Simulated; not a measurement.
**Fermi-contact shifts in LiFePO4**

Aim: the shifts that the unpaired electrons of Fe give to the NMR lines of 7Li, 31P and 17O in LiFePO4 at 298 K.

Program: an electronic-structure code. Level of theory: DFT, PBEsol+U, plane-wave PAW, default files (PAW set soft_2), collinear spin, scalar-relativistic. Results are calculated unless marked as measured.

### Step 1. Set-up

The structure is orthorhombic, space group Imma (No. 74). Conventional cell: a = 5.701 Å, b = 5.859 Å, c = 8.068 Å, α = 90.00°, β = 90.00°, γ = 90.00°. Nearest to Fe lie 6 O at 2.12 to 2.16 Å. Nearest to P lie 4 O at 1.56 to 1.58 Å. Nearest to O lie 1 P at 1.58 Å and 1 Li at 2.13 Å and 2 Fe at 2.16 Å. Nearest to O lie 1 P at 1.56 Å and 1 Fe at 2.12 Å and 2 Li at 2.18 Å. Nearest to Li lie 6 O at 2.13 to 2.18 Å. Farther neighbours and most contacts between anions are not listed. That group holds within 0.01 Å; judged at 0.001 Å it is Pmna (No. 53).

The cell is a computed entry of the Materials Project; it need not be the form that is stable at ambient conditions. The atoms were relaxed beforehand at this level of theory at fixed cell, with all moments parallel.

### Step 2. The ferromagnetic state

With all Fe moments parallel, the spin density at each nucleus is that of the fully magnetised paramagnet. A Hubbard U holds the open shell closer to the ion than the plain functional does, which changes how much spin reaches the ligands.

File input.yaml:

```yaml
crystal:
  lattice:
    - [5.700603, 0.0, 0.0]
    - [0.0, 5.8588640001, 0.0]
    - [0.0, 0.0, 8.0679330001]
  atoms:
    - { symbol: Fe, position: [0.5, 0.0, 0.5], spin: 4.0 }
    - { symbol: Fe, position: [0.0, 0.0, 0.0], spin: 4.0 }
    - { symbol: Fe, position: [0.0, 0.5, 0.0], spin: 4.0 }
    - { symbol: Fe, position: [0.5, 0.5, 0.5], spin: 4.0 }
    - { symbol: P, position: [0.0, 0.2499894001, 0.629780504] }
    - { symbol: P, position: [0.5, 0.7500105999, 0.129780504] }
    - { symbol: P, position: [0.0, 0.7500105999, 0.370219496] }
    - { symbol: P, position: [0.5, 0.2499894001, 0.870219496] }
    - { symbol: O, position: [0.2231927617, 0.2500123581, 0.5137070164] }
    - { symbol: O, position: [0.7231927617, 0.7499876419, 0.0137070164] }
    - { symbol: O, position: [0.7768072383, 0.2500123581, 0.5137070164] }
    - { symbol: O, position: [0.2768072383, 0.7499876419, 0.0137070164] }
    - { symbol: O, position: [0.7768072383, 0.7499876419, 0.4862929836] }
    - { symbol: O, position: [0.2768072383, 0.2500123581, 0.9862929836] }
    - { symbol: O, position: [0.2231927617, 0.7499876419, 0.4862929836] }
    - { symbol: O, position: [0.7231927617, 0.2500123581, 0.9862929836] }
    - { symbol: O, position: [0.0, 0.9698841904, 0.2622027715] }
    - { symbol: O, position: [0.5, 0.4699198957, 0.7622268291] }
    - { symbol: O, position: [0.0, 0.4699198957, 0.7377731709] }
    - { symbol: O, position: [0.5, 0.9698841904, 0.2377972285] }
    - { symbol: O, position: [0.0, 0.5300801043, 0.2622268291] }
    - { symbol: O, position: [0.5, 0.0301158096, 0.7622027715] }
    - { symbol: O, position: [0.0, 0.0301158096, 0.7377972285] }
    - { symbol: O, position: [0.5, 0.5300801043, 0.2377731709] }
    - { symbol: Li, position: [0.75, 0.2501782572, 0.25] }
    - { symbol: Li, position: [0.25, 0.7498217428, 0.75] }
    - { symbol: Li, position: [0.25, 0.2501782572, 0.25] }
    - { symbol: Li, position: [0.75, 0.7498217428, 0.75] }
magnetization:
  spin_polarized: true
kpoints:
  mp_grid: { grid: [4, 4, 3] }
scf:
  lower_state_search: "off"
  occupations: { method: fermi_dirac, width: 0.02 }
hamiltonian:
  xc: pbesol
  hubbard: [{ species: Fe, l: d, u_eff: 4 }]
output:
  efg:
    contact_densities: true
    quadrupole_moments_barn: { O: -0.02558, Li: -0.0401 }
  forces: false
  write_density: true
  write_potential: true
  elf: true
  volumetric_format: npy
```

Started as:

```bash
$ dft run input.yaml --threads 4 --pin off --max-ram 16384MiB --backend cpu --events-out ev --progress --plain --runs-dir out
```

Numbers of over 12 decimals in the logs are rounded to 6 here.

Log:

```text
[a pick of lines, long numbers rounded; other set-up, energy and force rows are left out]
Functional definition: PBEsol
Crystal: 28 atoms, lattice volume = 269.461 Å³
Basis set: ecut = 420 eV, 5315 PW (Γ)
Symmetry: 8 space group operations
Magnetic group: BNS 53.321 (UNI 419), of the structure as read, at distance tolerance 6.5e-5 Å
k-points: 18 of 48
Functional: x = pbesol(κ = 0.804, μ = 0.123457), c = pbesol(β = 0.046)
SCF iter   1: F=—  HF=-30591.878436 eV  |F-HF|=—  |Δ(HF+E_count)|=         —  Δρ=3.67e-1 (↑8.89e-2 ↓3.67e-1)  dr2=6.43e2  dr2_m=5.33e1  M=4.024 μB ∫|m|=4.205 μB  β_m=0.30  ethr=3.10e-3  ⟨swp⟩=6.0  Hψ=19481  notcnv=0  defer=316
preconditioner: auto → Kerker (q_TF=auto, 2.578 Å⁻¹)  [metal: Δε(μ)=0.003 eV  Ē_g=14.924 eV  σ=0.020 eV  W_gap=0.04  n_scr=86 (ndim 8)  ℏωp=27.9 eV  f_vac=0.000  D(μ)=31.31/eV (n_scr^D=438)]
SCF iter   2: F=—  HF=-30559.845159 eV  |F-HF|=—  |Δ(HF+E_count)|=    3.20e1  Δρ=8.64e-2 (↑7.83e-2 ↓8.64e-2)  dr2=5.00e1  dr2_m=5.72e-1  M=16.000 μB ∫|m|=16.363 μB  β_m=0.30  ethr=3.10e-3  ⟨swp⟩=4.0  Hψ=11630  notcnv=0  defer=870
preconditioner: auto → Resta (q_TF=auto, 2.578 Å⁻¹)  ε∞=4.3  [insulator: Δε(μ)=0.142 eV  Ē_g=15.287 eV  σ=0.020 eV  W_gap=0.93  n_scr=86 (ndim 8)  ℏωp=27.9 eV  f_vac=0.000  D(μ)=0.19/eV (n_scr^D=0)  ε∞_Penn≈4.3]
SCF iter   3: F=—  HF=-30549.093917 eV  |F-HF|=—  |Δ(HF+E_count)|=    1.08e1  Δρ=4.73e-2 (↑3.70e-2 ↓4.73e-2)  dr2=1.37e1  dr2_m=3.92e-1  M=16.000 μB ∫|m|=16.223 μB  β_m=0.30  ethr=3.10e-3  ⟨swp⟩=3.2  Hψ=9563  notcnv=0  defer=886
SCF iter   4: F=—  HF=-30547.318014 eV  |F-HF|=—  |Δ(HF+E_count)|=    1.78e0  Δρ=3.23e-2 (↑1.87e-2 ↓3.23e-2)  dr2=4.35e0  dr2_m=4.60e-1  M=16.000 μB ∫|m|=16.196 μB  β_m=0.45  ethr=3.10e-3  ⟨swp⟩=2.5  Hψ=8481  notcnv=0  defer=911
SCF iter   5: F=—  HF=-30549.195424 eV  |F-HF|=—  |Δ(HF+E_count)|=    1.88e0  Δρ=2.39e-2 (↑8.63e-3 ↓2.39e-2)  dr2=9.81e-1  dr2_m=2.96e-1  M=16.000 μB ∫|m|=16.200 μB  β_m=0.50  ethr=2.27e-3  ⟨swp⟩=3.1  Hψ=7203  notcnv=0  defer=898
SCF iter   6: F=—  HF=-30550.485407 eV  |F-HF|=—  |Δ(HF+E_count)|=    1.29e0  Δρ=3.45e-3 (↑3.45e-3 ↓2.94e-3)  dr2=8.18e-2  dr2_m=3.72e-3  M=16.000 μB ∫|m|=16.145 μB  β_m=0.60  ethr=5.11e-4  ⟨swp⟩=3.0  Hψ=9483  notcnv=0  defer=893
SCF iter   7: F=—  HF=-30550.469367 eV  |F-HF|=—  |Δ(HF+E_count)|=   1.60e-2  Δρ=2.15e-3 (↑1.28e-3 ↓2.15e-3)  dr2=1.57e-2  dr2_m=2.10e-3  M=16.000 μB ∫|m|=16.140 μB  β_m=0.71  ethr=4.26e-5  ⟨swp⟩=3.1  Hψ=8947  notcnv=0  defer=890
SCF iter   8: F=—  HF=-30550.478905 eV  |F-HF|=—  |Δ(HF+E_count)|=   9.54e-3  Δρ=8.78e-4 (↑7.10e-4 ↓8.78e-4)  dr2=6.28e-3  dr2_m=1.62e-4  M=16.000 μB ∫|m|=16.137 μB  β_m=0.74  ethr=8.19e-6  ⟨swp⟩=2.5  Hψ=6783  notcnv=0  defer=890
SCF iter   9: F=—  HF=-30550.478961 eV  |F-HF|=—  |Δ(HF+E_count)|=   5.59e-5  Δρ=2.46e-4 (↑1.96e-4 ↓2.46e-4)  dr2=3.76e-4  dr2_m=2.61e-5  M=16.000 μB ∫|m|=16.134 μB  β_m=0.87  ethr=3.27e-6  ⟨swp⟩=2.0  Hψ=6676  notcnv=0  defer=890
SCF iter  10: F=—  HF=-30550.479165 eV  |F-HF|=—  |Δ(HF+E_count)|=   2.04e-4  Δρ=1.72e-4 (↑1.37e-4 ↓1.72e-4)  dr2=1.49e-4  dr2_m=1.00e-5  M=16.000 μB ∫|m|=16.134 μB  β_m=0.83  ethr=1.96e-7  ⟨swp⟩=2.8  Hψ=7547  notcnv=0  defer=890
SCF iter  11: F=—  HF=-30550.479187 eV  |F-HF|=—  |Δ(HF+E_count)|=   2.15e-5  Δρ=8.80e-5 (↑3.34e-5 ↓8.80e-5)  dr2=1.08e-5  dr2_m=4.60e-6  M=16.000 μB ∫|m|=16.134 μB  β_m=0.92  ethr=7.74e-8  ⟨swp⟩=2.1  Hψ=7283  notcnv=0  defer=890
SCF iter  12: F=—  HF=-30550.479199 eV  |F-HF|=—  |Δ(HF+E_count)|=   1.17e-5  Δρ=6.53e-5 (↑3.12e-5 ↓6.53e-5)  dr2=8.07e-6  dr2_m=2.31e-6  M=16.000 μB ∫|m|=16.134 μB  β_m=0.96  ethr=5.64e-9  ⟨swp⟩=2.9  Hψ=7837  notcnv=0  defer=890
SCF iter  13: F=—  HF=-30550.479221 eV  |F-HF|=—  |Δ(HF+E_count)|=   2.27e-5  Δρ=5.22e-5 (↑4.62e-5 ↓5.22e-5)  dr2=1.28e-5  dr2_m=9.10e-7  M=16.000 μB ∫|m|=16.134 μB  β_m=0.91  ethr=4.20e-9  ⟨swp⟩=2.5  Hψ=7519  notcnv=0  defer=890
SCF iter  14: F=—  HF=-30550.479230 eV  |F-HF|=—  |Δ(HF+E_count)|=   8.48e-6  Δρ=2.01e-5 (↑8.09e-6 ↓2.01e-5)  dr2=7.33e-7  dr2_m=2.37e-7  M=16.000 μB ∫|m|=16.134 μB  β_m=0.95  ethr=4.20e-9  ⟨swp⟩=2.3  Hψ=7428  notcnv=0  defer=890
SCF iter  15: F=—  HF=-30550.479234 eV  |F-HF|=—  |Δ(HF+E_count)|=   3.80e-6  Δρ=1.78e-5 (↑2.79e-6 ↓1.78e-5)  dr2=2.91e-7  dr2_m=1.95e-7  M=16.000 μB ∫|m|=16.134 μB  β_m=0.98  ethr=3.82e-10  ⟨swp⟩=2.9  Hψ=7519  notcnv=0  defer=890
SCF iter  16: F=—  HF=-30550.479236 eV  |F-HF|=—  |Δ(HF+E_count)|=   2.07e-6  Δρ=1.53e-5 (↑1.64e-6 ↓1.53e-5)  dr2=1.77e-7  dr2_m=1.44e-7  M=16.000 μB ∫|m|=16.134 μB  β_m=0.99  ethr=1.52e-10  ⟨swp⟩=2.4  Hψ=7409  notcnv=0  defer=890
SCF iter  17: F=—  HF=-30550.479239 eV  |F-HF|=—  |Δ(HF+E_count)|=   3.63e-6  Δρ=1.24e-5 (↑4.69e-6 ↓1.24e-5)  dr2=2.76e-7  dr2_m=8.17e-8  M=16.000 μB ∫|m|=16.134 μB  β_m=0.39  ethr=9.21e-11  ⟨swp⟩=3.2  Hψ=8273  notcnv=0  defer=890
SCF iter  18: F=—  HF=-30550.479242 eV  |F-HF|=—  |Δ(HF+E_count)|=   2.61e-6  Δρ=7.56e-6 (↑1.99e-6 ↓7.56e-6)  dr2=7.69e-8  dr2_m=3.40e-8  M=16.000 μB ∫|m|=16.134 μB  β_m=0.81  ethr=5.21e-11  ⟨swp⟩=12.1  Hψ=27764  notcnv=0
SCF iter  19: F=-30550.479244 eV  HF=-30550.479244 eV  |F-HF|=8.41e-9  |Δ(HF+E_count)|=   2.16e-6  Δρ=2.76e-6 (↑2.18e-6 ↓2.76e-6)  dr2=4.05e-8  dr2_m=2.36e-9  M=16.000 μB ∫|m|=16.134 μB  ethr=4.01e-11  ⟨swp⟩=5.6  Hψ=16175  notcnv=0
[...]
electrostatic potential = -622.376062 V   contact ρ = 2142.043059 e/Å³   contact ρ_s (e/Å³): all electrons +0.876120, valence +0.966280
  atom  11  O  V_zz =   +10.848804   η = 0.2037   by run symmetry: allowed   C_q = -6.7102 MHz
            electrostatic potential = -622.376062 V   contact ρ = 2142.043059 e/Å³   contact ρ_s (e/Å³): all electrons +0.876120, valence +0.966280
  atom  12  O  V_zz =   +10.848804   η = 0.2037   by run symmetry: allowed   C_q = -6.7102 MHz
            electrostatic potential = -622.376062 V   contact ρ = 2142.043059 e/Å³   contact ρ_s (e/Å³): all electrons +0.876120, valence +0.966280
  atom  13  O  V_zz =   +10.848804   η = 0.2037   by run symmetry: allowed   C_q = -6.7102 MHz
            electrostatic potential = -622.376062 V   contact ρ = 2142.043059 e/Å³   contact ρ_s (e/Å³): all electrons +0.876120, valence +0.966280
  atom  14  O  V_zz =   +10.848804   η = 0.2037   by run symmetry: allowed   C_q = -6.7102 MHz
            electrostatic potential = -622.376062 V   contact ρ = 2142.043059 e/Å³   contact ρ_s (e/Å³): all electrons +0.876120, valence +0.966280
  atom  15  O  V_zz =   +10.848804   η = 0.2037   by run symmetry: allowed   C_q = -6.7102 MHz
            electrostatic potential = -622.376062 V   contact ρ = 2142.043059 e/Å³   contact ρ_s (e/Å³): all electrons +0.876120, valence +0.966280
  atom  16  O  V_zz =   +10.848804   η = 0.2037   by run symmetry: allowed   C_q = -6.7102 MHz
            electrostatic potential = -622.376062 V   contact ρ = 2142.043059 e/Å³   contact ρ_s (e/Å³): all electrons +0.876120, valence +0.966280
  atom  17  O  V_zz =   +10.781847   η = 0.1788   by run symmetry: allowed   C_q = -6.6688 MHz
            electrostatic potential = -622.725204 V   contact ρ = 2142.114251 e/Å³   contact ρ_s (e/Å³): all electrons +0.435968, valence +0.482223
  atom  18  O  V_zz =   +10.782988   η = 0.1784   by run symmetry: allowed   C_q = -6.6695 MHz
            electrostatic potential = -622.725313 V   contact ρ = 2142.112653 e/Å³   contact ρ_s (e/Å³): all electrons +0.435671, valence +0.481905
  atom  19  O  V_zz =   +10.782988   η = 0.1784   by run symmetry: allowed   C_q = -6.6695 MHz
            electrostatic potential = -622.725313 V   contact ρ = 2142.112653 e/Å³   contact ρ_s (e/Å³): all electrons +0.435671, valence +0.481905
  atom  20  O  V_zz =   +10.781847   η = 0.1788   by run symmetry: allowed   C_q = -6.6688 MHz
            electrostatic potential = -622.725204 V   contact ρ = 2142.114251 e/Å³   contact ρ_s (e/Å³): all electrons +0.435968, valence +0.482223
  atom  21  O  V_zz =   +10.782988   η = 0.1784   by run symmetry: allowed   C_q = -6.6695 MHz
            electrostatic potential = -622.725313 V   contact ρ = 2142.112653 e/Å³   contact ρ_s (e/Å³): all electrons +0.435671, valence +0.481905
  atom  22  O  V_zz =   +10.781847   η = 0.1788   by run symmetry: allowed   C_q = -6.6688 MHz
            electrostatic potential = -622.725204 V   contact ρ = 2142.114251 e/Å³   contact ρ_s (e/Å³): all electrons +0.435968, valence +0.482223
  atom  23  O  V_zz =   +10.781847   η = 0.1788   by run symmetry: allowed   C_q = -6.6688 MHz
            electrostatic potential = -622.725204 V   contact ρ = 2142.114251 e/Å³   contact ρ_s (e/Å³): all electrons +0.435968, valence +0.482223
  atom  24  O  V_zz =   +10.782988   η = 0.1784   by run symmetry: allowed   C_q = -6.6695 MHz
            electrostatic potential = -622.725313 V   contact ρ = 2142.112653 e/Å³   contact ρ_s (e/Å³): all electrons +0.435671, valence +0.481905
  atom  25  Li V_zz =    +0.229017   η = 0.0736   by run symmetry: allowed   C_q = -0.2221 MHz
            electrostatic potential = -170.552971 V   contact ρ = 92.875267 e/Å³   contact ρ_s (e/Å³): all electrons -0.006949, valence -0.006907
  atom  26  Li V_zz =    +0.229017   η = 0.0736   by run symmetry: allowed   C_q = -0.2221 MHz
            electrostatic potential = -170.552971 V   contact ρ = 92.875267 e/Å³   contact ρ_s (e/Å³): all electrons -0.006949, valence -0.006907
  atom  27  Li V_zz =    +0.229017   η = 0.0736   by run symmetry: allowed   C_q = -0.2221 MHz
            electrostatic potential = -170.552971 V   contact ρ = 92.875267 e/Å³   contact ρ_s (e/Å³): all electrons -0.006949, valence -0.006907
  atom  28  Li V_zz =    +0.229017   η = 0.0736   by run symmetry: allowed   C_q = -0.2221 MHz
            electrostatic potential = -170.552971 V   contact ρ = 92.875267 e/Å³   contact ρ_s (e/Å³): all electrons -0.006949, valence -0.006907
--- Band table (eV; the first three rows and the last of 36) ---
  k-point 0 ↑: bands = ["-80.3293", "-80.3292", "-80.3266", "-80.3266", "-47.0928", "-47.0928", "-47.0764", "-47.0763", "-46.8650", "-46.8650", "-46.8572", "-46.8572", "-45.5833", "-45.5833", "-45.5512", "-45.5512", "-35.4705", "-35.4698", "-35.4552", "-35.4542", "-13.4045", "-12.9641", "-12.9366", "-12.5333", "-10.7852", "-10.7319", "-10.7249", "-10.6826", "-10.6543", "-10.6184", "-10.5778", "-10.5736", "-10.5611",  [...]
  k-point 1 ↑: bands = ["-80.3293", "-80.3292", "-80.3266", "-80.3266", "-47.0928", "-47.0928", "-47.0764", "-47.0764", "-46.8650", "-46.8650", "-46.8572", "-46.8572", "-45.5833", "-45.5833", "-45.5512", "-45.5512", "-35.4703", "-35.4700", "-35.4549", "-35.4544", "-13.3388", "-13.1671", "-12.7451", "-12.5920", "-10.7757", "-10.7503", "-10.7107", "-10.6767", "-10.6531", "-10.6029", "-10.5924", "-10.5839", "-10.5347",  [...]
  k-point 2 ↑: bands = ["-80.3288", "-80.3287", "-80.3268", "-80.3268", "-47.0908", "-47.0907", "-47.0785", "-47.0785", "-46.8646", "-46.8646", "-46.8576", "-46.8576", "-45.5787", "-45.5787", "-45.5560", "-45.5560", "-35.4704", "-35.4699", "-35.4550", "-35.4543", "-13.3432", "-13.0314", "-12.8771", "-12.5905", "-10.7616", "-10.7262", "-10.7101", "-10.7031", "-10.6611", "-10.6437", "-10.6227", "-10.6011", "-10.4945",  [...]
  k-point 17 ↓: bands = ["-76.1152", "-76.1152", "-76.1152", "-76.1152", "-42.5904", "-42.5904", "-42.5886", "-42.5886", "-42.5165", "-42.5165", "-42.5141", "-42.5141", "-42.0499", "-42.0499", "-42.0494", "-42.0494", "-35.4644", "-35.4644", "-35.4644", "-35.4644", "-12.8506", "-12.8506", "-12.8505", "-12.8505", "-10.7393", "-10.7393", "-10.7392", "-10.7392", "-10.4244", "-10.4244", "-10.4240", "-10.4240", "-10.2676", [...]
Occupation matrices written to <dir>
[key lines of the parts left out:]
SCF converged after 19 iterations
Magnetization: 16.0000 μB (104.0000 up, 88.0000 down)
Free energy (F): -30550.479244 eV
Fermi energy:    9.425224 eV
```

Wall time 63 s (4 threads of Arm Neoverse V1, shared host); peak memory 1.8 GiB; 4.1 min of CPU time.

The cell holds 16.00 μB on 4 Fe, so S = 2.00. The contact field is B = (2μ₀/3) μB ρ_s, 7.769 T for 1 e/Å³, and A_iso = γB/(2πS) sums over all ions. The valence part leaves out the polarisation of the shells that the files keep in the core (H has none; for Li and Na most or all inner electrons count as valence):

```
site  atom  atoms in cell                     links to Fe  field (T)  valence part (T)  A_iso (MHz)
  Li    25              4   4 Fe through links of 84° (8)    -0.0540           -0.0537       -0.447
   P     5              4  6 Fe through links of 128° (6)       2.48              2.44         21.4
O(1)     9              8        bonded to 2 Fe at 2.16 Å       6.81              7.51        -19.7
O(2)    17              8        bonded to 1 Fe at 2.12 Å       3.39              3.75        -9.78
```

Spin density in the ac plane at fractional y = 0.250, with atoms of P and O and Li within 0.2 Å of it.

Ten even steps from '0' (-0.01 e/Å³) to '9' (0.11 e/Å³), each cell a mean:
```
2116931111269312
1102311111123101
1000110000011001
0000000000000000
0000000000000000
0000000000000000
0000000000000000
0000000000000000
1111110111011101
1114721121146211
1137920111069521
1124310000024311
0011100000001110
0000000000000000
0000000000000000
0000000000000000
0000000000000000
0000000000000000
0000000000000000
0000000000000000
0001221101122000
1004752111366201
```
Columns run along a (5.7 Å), rows up along c (8.1 Å). Atoms in or near the plane, at fractional coordinates: P at (0.00, 0.63), P at (0.50, 0.87), O at (0.22, 0.51), O at (0.78, 0.51), O at (0.28, 0.99), O at (0.72, 0.99), Li at (0.75, 0.25), Li at (0.25, 0.25).

[end of part 1 of 2]

[Logs are printed without paths, hosts, clocks, repeated set-up lines and the standing remarks that a program may print on its own settings, such as how far it seeks lower states.]

[Hosts, paths, dates, database ids (printed as entryN), source tags and the programs' standing remarks are cut or masked in the printed files.]
